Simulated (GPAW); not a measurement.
# Bands by layer and vacuum level of monolayer P, strain -4 %, part 2 of 3

How far below the vacuum do the levels of monolayer P, strain -4 % lie, and where along the normal do they sit?

GPAW 26.7.0; DFT, PBEsol, PAW datasets of GPAW, plane waves, scalar-relativistic.

So far: The structure; Relaxation.

## Step 3: Layer-resolved bands, DOS and potential

The main run: bands along the zone's path, the DOS and the planar potential.

Input file run.py:

```python
import json
import numpy as np
from ase import Atoms
from ase.parallel import paropen
from gpaw import GPAW, PW, FermiDirac, Mixer, MixerDif, setup_paths

setup_paths.insert(0, '.')
atoms = Atoms(['P', 'P', 'P', 'P'],
              cell=[[4.204128, 0.0, 0.0], [0.0, 3.183744, 0.0], [0.0, 0.0, 17.130768]],
              scaled_positions=[[0.428512, -0.0, 0.562836], [0.071488, 0.5, 0.562836], [0.928512, 0.5, 0.437164], [0.571488, 0.0, 0.437164]],
              pbc=(True, True, True))
params = dict(mode=PW(420),
              xc='PBEsol',
              kpts={'size': (6, 8, 1), 'gamma': True},
              occupations=FermiDirac(0.02),
              nbands=-8,
              maxiter=200,
              txt='gs.txt',
              mixer=Mixer(0.05, 8, 80))
atoms.calc = calc = GPAW(**params)
atoms.get_potential_energy()
ef = calc.get_fermi_level()
nk, ns = len(calc.get_ibz_k_points()), calc.get_number_of_spins()
out = dict(free=atoms.get_potential_energy(force_consistent=True), ef=ef, nel=calc.get_number_of_electrons(), cell=atoms.cell[:], frac=atoms.get_scaled_positions(wrap=False),
           eig=[[calc.get_eigenvalues(k, s) for k in range(nk)] for s in range(ns)], forces=atoms.get_forces(apply_constraint=False))
out['v'] = calc.get_electrostatic_potential().mean(axis=(0, 1))
out['site_potential'] = calc.get_atomic_electrostatic_potentials()
dos = calc.dos(shift_fermi_level=False)
e = ef + np.arange(-30, 12, 0.05)
out['e'], out['dos'] = e - ef, dos.raw_dos(e, width=0.12)
kpts = [[0.5, 0.0, 0.0], [0.45, 0.0, 0.0], [0.4, 0.0, 0.0], [0.35, 0.0, 0.0], ..., [0.5, 0.035714, 0.0]]  # list cut here
bands = calc.fixed_density(kpts=kpts, symmetry='off', txt='bands.txt', convergence={'bands': -2})
out['band_e'] = [[bands.get_eigenvalues(k, s) for k in range(len(kpts))] for s in range(ns)]
bands.write('bands.gpw', mode='all')
with paropen('out.json', 'w') as f:
    json.dump(out, f, default=lambda a: a.tolist())
```

Launch:

```console
$ gpaw-setup -f PBEsol P > setup.log
$ OMP_NUM_THREADS=1 mpirun -n 2 gpaw python run.py > run.log
```

Numbers of over 12 decimals in the logs are rounded to 6 here.

What it wrote:

```text
__  _  _
 | _ |_)|_||  |
 |__||  | ||/\| - 26.7.0

units:  Angstrom and eV
cores:  2
OpenMP: True

Versions:

Paths:
        _gpaw.cpython-312-x86_64-linux-gnu.so

Git-hashes:

OMP_NUM_THREADS: 1

Environment variables:
  GPAW_CPUPY:          False
  GPAW_DEBUG:          False
  GPAW_MPI_BACKEND:    cgpaw
  GPAW_MPI_OPTIONS:    None
  GPAW_NO_C_EXTENSION: False
  GPAW_NO_GPU_MPI:     False
  GPAW_TRACE:          False
  GPAW_USE_GPUS:       False

Input parameters:
  mode=PW(ecut=420.0),
  kpts=MonkhorstPack(size=(6, 8, 1), gamma=True),
  maxiter=200,
  mixer=Pulay(name='pulay', nmaxold=8, beta=0.05, weight=80, sigma=0.015, g_ss=None),
  nbands=-8,
  occupations=Occupations(name='fermi-dirac', width=0.02, fixmagmom=False),
  xc=XC(name='PBEsol')

Diagonalizing LCAO Hamiltonian
Converting LCAO to pw mode
   .---------.
  /|         |
 * |         |
 | |         |
 | |         |
 | |         |
 | |         |
 | |         |
 | |         |
 | |         |
 | P         |
 | | P       |
 | |         |
 | |       P |
 | |   P     |
 | |         |
 | |         |
 | |         |
 | |         |
 | |         |
 | |         |
 | .---------.
 |/         /
 *---------*

Atoms  # Å, Bohr magnetons
|   | symbol |        x |        y |        z |    initial magnetic moments |
|---|--------|----------|----------|----------|-----------------------------|
| 0 |      P | 1.801519 | 0.000000 | 9.641813 | ( 0.0000,  0.0000,  0.0000) |
| 1 |      P | 0.300545 | 1.591872 | 9.641813 | ( 0.0000,  0.0000,  0.0000) |
| 2 |      P | 3.903583 | 1.591872 | 7.488955 | ( 0.0000,  0.0000,  0.0000) |
| 3 |      P | 2.402609 | 0.000000 | 7.488955 | ( 0.0000,  0.0000,  0.0000) |

Unit cell  # Å
| periodic |        x |        y |         z |   lengths |    angles |
|----------|----------|----------|-----------|-----------|-----------|
|      yes | 4.204128 | 0.000000 |  0.000000 |  4.204128 | 90.000000 |
|      yes | 0.000000 | 3.183744 |  0.000000 |  3.183744 | 90.000000 |
|      yes | 0.000000 | 0.000000 | 17.130768 | 17.130768 | 90.000000 |

Number of symmetries: 4
Symmetry operations  # r_c * U_cc + t_c -> r_c
|   | kind |            matrix            |
|---|------|------------------------------|
| 0 |  E   |  1, 0, 0,  0, 1, 0,  0, 0, 1 |
| 1 |  σ   |  1, 0, 0,  0,-1, 0,  0, 0, 1 |
| 2 |  C2  | -1, 0, 0,  0, 1, 0,  0, 0,-1 |
| 3 |  i   | -1, 0, 0,  0,-1, 0,  0, 0,-1 |

BZ-sampling:
  Number of BZ points: 48
  Number of IBZ points: 20

  Monkhorst-Pack size: [6, 8, 1]
  Monkhorst-Pack shift: [0.083333, 0.0625, 0.0]

K-points  # in reciprocal-cell coordinates
|     |                                coordinates |     weight |
|-----|--------------------------------------------|------------|
|   0 | (  0.00000000,   0.00000000,   0.00000000) | 0.02083333 |
|   1 | (  0.00000000,   0.12500000,   0.00000000) | 0.04166667 |
|   2 | (  0.00000000,   0.25000000,   0.00000000) | 0.04166667 |
|   3 | (  0.00000000,   0.37500000,   0.00000000) | 0.04166667 |
|   4 | (  0.00000000,   0.50000000,   0.00000000) | 0.02083333 |
|   5 | (  0.16666667,   0.00000000,   0.00000000) | 0.04166667 |
|   6 | (  0.16666667,   0.12500000,   0.00000000) | 0.08333333 |
|   7 | (  0.16666667,   0.25000000,   0.00000000) | 0.08333333 |
|   8 | (  0.16666667,   0.37500000,   0.00000000) | 0.08333333 |
|   9 | (  0.16666667,   0.50000000,   0.00000000) | 0.04166667 |
| ... |                                            |            |
|  19 | (  0.50000000,   0.50000000,   0.00000000) | 0.02083333 |

Plane wave coefficients: 4513
Cutoff: 420.0 eV

Spin-components: 1 (collinear spins)
Bands:           18
Projectors:      20
Spin-degeneracy: 2
Datatype:        complex128

  Storage: CPU
  Wave functions: 25_764_480 bytes (12_882_240 per core)
  Projectors: 25_764_480 bytes (12_882_240 per core)

Parallelization:
  kpt:    2
  domain: 1
  band:   1

Density:
  Valence electrons: 20.0
  Components: 1
  Grid points: [20 16 81]
  Charge: 0.0  # |e|

Potential:
  Grid points: [20 16 81]

species:
  P:
    name:    Phosphorus
    Z:       15.0
    valence: 5
    core:    10
    charge:  0.0  # [|e|]
    compensation charges:
      type: gauss
      rc: 0.30  # [Å]
      lmax: 2
    cutoffs:
      filter: 1.69  # [Å]
      core: 1.81  # [Å]
    projectors
    | kind |    occ | energy [eV] | rcut [Å] |
    |------|--------|-------------|----------|
    |   3s |  2.000 |     -13.916 |    0.953 |
    |   3p |  3.000 |      -5.479 |    0.953 |
    |    s |        |      13.296 |    0.953 |
    |    p |        |      21.732 |    0.953 |
    |    d |        |       0.000 |    0.953 |

    Using partial waves for P as LCAO basis

Reference energy: -37147.566971  # eV

eigensolver:
  PPCG
  Converge bands: occupied
  niter=2

density mixing:
  Pulay-Mixer
  Linear mixing parameters: 0.05
  Old densities: 8
  Fourier metric: weight=80, sigma=0.015

occupation numbers:
  Fermi-Dirac:
    width: 0.0200  # eV

poisson solver:
  ecut: 3360.0  # eV

xc functional:
  name: PBEsol with 2 nearest neighbor stencil

Initialization done in: 2.122 s

convergence criteria:
- Maximum [total energy] change in last 3 cyles: 0.0005 eV / valence electron
- Maximum integral of absolute [dens]ity change: 0.0001 electrons / valence electron
- Maximum integral of absolute [eigenst]ate change: 4e-08 eV^2 / valence electron
maximum number of iterations: 200

SCF iterations
|iter     |     time |      energy | eigst |  dens |
|---------|----------|-------------|-------|-------|
|iter:   1|          |  -22.694206 | +0.24 |       |
|iter:   2|          |  -22.734728 | -1.34 | -1.01 |
|iter:   3|          |  -22.565049 | -2.15 | -1.04 |
|iter:   4|          |  -22.561112 | -2.84 | -1.44 |
|iter:   5|          |  -22.554286 | -2.75 | -1.65 |
|iter:   6|          |  -22.552537c| -3.53 | -1.98 |
|iter:   7|          |  -22.551072c| -3.84 | -2.19 |
|iter:   8|          |  -22.551052c| -4.97 | -2.75 |
|iter:   9|          |  -22.551082c| -5.19 | -2.81 |
|iter:  10|          |  -22.551023c| -5.44 | -3.14 |
|iter:  11|          |  -22.551024c| -6.58 | -3.58 |
|iter:  12|          |  -22.551025c| -7.13 | -4.01c|
|iter:  13|          |  -22.551025c| -7.60c| -4.49c|

Converged in 13 steps
SCF loop duration: 13.958 s (1.074 s/step)
Energy contributions relative to reference atoms: (reference = -37147.566971)

Energy contributions:
  Kinetic:          31.797066
  Coulomb:         -28.739688
  Zero:             -0.100651
  External:          0.000000
  Xc:              -25.507333
  Entropy:          -0.000837
  Spinorbit:         0.000000
  ----------------------------
  Free energy:     -22.551444
  Extrapolated:    -22.551025

dipole moment: (0.000006, -17.257577, 0.000024)  # |e|*Ang

Fermi level: -0.943
Eigenvalues  # (at kpt = [0.000, 0.000, 0.000])
| band index |      eig [eV] | occ [0-2] |
|------------|---------------|-----------|
|          0 |       -16.872 |     2.000 |
|        ... |               |           |
|          2 |        -9.872 |     2.000 |
|          3 |        -7.348 |     2.000 |
|          4 |        -6.431 |     2.000 |
|          5 |        -5.411 |     2.000 |
|          6 |        -4.436 |     2.000 |
|          7 |        -3.644 |     2.000 |
|          8 |        -2.609 |     2.000 |
|          9 |        -1.080 |     1.998 |
|         10 |        -0.910 |     0.318 |
|         11 |         0.621 |     0.000 |
|         12 |         2.098 |     0.000 |
|         13 |         2.972 |     0.000 |
|         14 |         3.026 |     0.000 |
|         15 |         3.149 |     0.000 |
|         16 |         4.178 |     0.000 |
|         17 |         4.674 |     0.000 |

Gap: 0.083 eV
Transition (v -> c):
  (s=0, k=10, n=9, [0.33, 0.00, 0.00]) -> (s=0, k=0, n=10, [0.00, 0.00, 0.00])
Direct/indirect transitions are different
Direct gap: 0.171 eV
Transition at: (s=0, k=0, n=9, [0.00, 0.00, 0.00])

Forces  # eV/Ang
|        x |       y |        z |
|----------|---------|----------|
| -0.01610 | 0.00000 |  0.00548 |  # P    0
|  0.01610 | 0.00000 |  0.00548 |  # P    1
| -0.01610 | 0.00000 | -0.00548 |  # P    2
|  0.01610 | 0.00000 | -0.00548 |  # P    3

Force computation time: 0.149  # s
```

It took 58 s on 2 MPI ranks of Intel Xeon at 2.80GHz (Skylake/Cascade Lake), shared host.

Numbers from this step:

* Fermi energy: -0.9432 eV
* work function, upper face: 4.537 eV
* work function, lower face: 4.537 eV

A(k,E), total over k along the path and E. Zero: top of the filled bands on the mesh.

Ten even steps from '0' (0.0 eV⁻¹) to '9' (4.8 eV⁻¹), each cell a mean:
```
353233213022203586510002654973
335310012002331031442254124364
443320120201351121425510000013
002222200011434502100000000000
000120000033138643000000000000
000002112312331230000000000000
022001554200000000000000000000
300202100131000000000000000454
200130000002100000000000004312
021353200000210012223210042000
145312120023333465544456630001
532002235311245300000001100016
046210111333215610000000111040
310323310000021151000001656864
310110021001210005200004000433
012132334112001100410041001200
000232003731255641052320003000
000001332256410025329700022000
000000012341000000353430140000
000013321001000000000036500000
000120000001000000000000000000
000200000000100000000000000000
```
Columns: k along the path (Å⁻¹) from 0 to 3.47; rows upwards: E (eV) from -7.65 to 3.17.

A(k,E), top over k along the path and E. Zero: top of the filled bands on the mesh.

Values in eV⁻¹, 12 rows by 16 columns, each cell a mean:
```
0.23 0.16 0.12 0.10 0.08 0.05 0.15 0.23 0.47 0.44 0.20 0.12 0.41 0.38 0.53 0.40
0.32 0.28 0.11 0.11 0.04 0.05 0.26 0.23 0.16 0.13 0.31 0.36 0.06 0.02 0.03 0.19
0.02 0.11 0.24 0.04 0.06 0.25 0.18 0.27 0.23 0.09 0.01 0.01 0.01 0.01 0.01 0.01
0.08 0.10 0.07 0.44 0.46 0.18 0.06 0.03 0.03 0.01 0.01 0.01 0.01 0.01 0.02 0.03
0.10 0.07 0.22 0.05 0.03 0.14 0.17 0.02 0.02 0.02 0.03 0.03 0.02 0.04 0.22 0.18
0.09 0.26 0.24 0.10 0.05 0.09 0.21 0.25 0.31 0.42 0.45 0.46 0.41 0.29 0.03 0.02
0.16 0.15 0.04 0.16 0.22 0.18 0.16 0.31 0.21 0.03 0.03 0.03 0.07 0.07 0.04 0.13
0.31 0.06 0.07 0.07 0.03 0.03 0.06 0.08 0.16 0.15 0.01 0.01 0.16 0.36 0.48 0.45
0.11 0.22 0.22 0.16 0.18 0.09 0.08 0.12 0.08 0.14 0.13 0.07 0.11 0.02 0.09 0.03
0.01 0.02 0.06 0.10 0.13 0.26 0.20 0.07 0.09 0.15 0.28 0.29 0.02 0.06 0.02 0.01
0.00 0.01 0.10 0.19 0.18 0.13 0.04 0.01 0.01 0.02 0.05 0.10 0.18 0.09 0.00 0.00
0.00 0.05 0.07 0.01 0.01 0.01 0.06 0.00 0.00 0.00 0.01 0.01 0.02 0.01 0.00 0.00
```
Columns: k along the path (Å⁻¹) from 0 to 3.47; rows upwards: E (eV) from -7.65 to 3.17.

A(k,E), middle over k along the path and E. Zero: top of the filled bands on the mesh.

Ten even steps from '_' (0.00 eV⁻¹) to '@' (1.03 eV⁻¹), each cell a mean:
```
::++--::::::....==__::..::__::==++****::______--**++==%%++::
::::++--..____..::..__--..::..__::..++++::::**==..::==--==::
::--::--::....::__--__::::--__......++--****..____________::
____....::--::____..::..==::----__==::______________________
______....__________----..--**++====________________________
__________::____..::..::--::__..--__________________________
..--::____..++++==::________________________________________
++..__..__::..____..--..______________________________==##**
==..____::____________::..__________________________--::..--
..::__----....__________::::____......::::::..____--::______
..==++::__..__..____....::----==++----------======::______..
++--::______....::..____..==++--________________________..++
__==%%--..________..........++**..______________..::..__==..
==..__==------..__________--....++..__________..******%%**++
--::__::..____::..____..--..______==::________==______==----
__::::..--......--..::--....::..____==..____==..____..::____
______::::--____--##--..==%%@@@@##..__==::--::______==______
__________::====--::**@@**::____--%%++::%%**______::::______
____________....--====..__________..==**------__..==________
________..======::__________________________--++++__________
______..::__________________________________________________
______::____________________________________________________
```
Columns: k along the path (Å⁻¹) from 0 to 3.47; rows upwards: E (eV) from -7.65 to 3.17.

[end of part 2 of 3]

[Logs are printed without paths, hosts, clocks, repeated set-up lines and the standing remarks that a program may print on its own settings, such as how far it seeks lower states.]

[Hosts, paths, dates, database ids (printed as entryN), source tags and the programs' standing remarks are cut or masked in the printed files.]

[Maps of the electrostatic potential energy from the unnamed code leave out the sawtooth potential of an applied field or a dipole correction, so their vacuum need not be flat; work functions include it.]
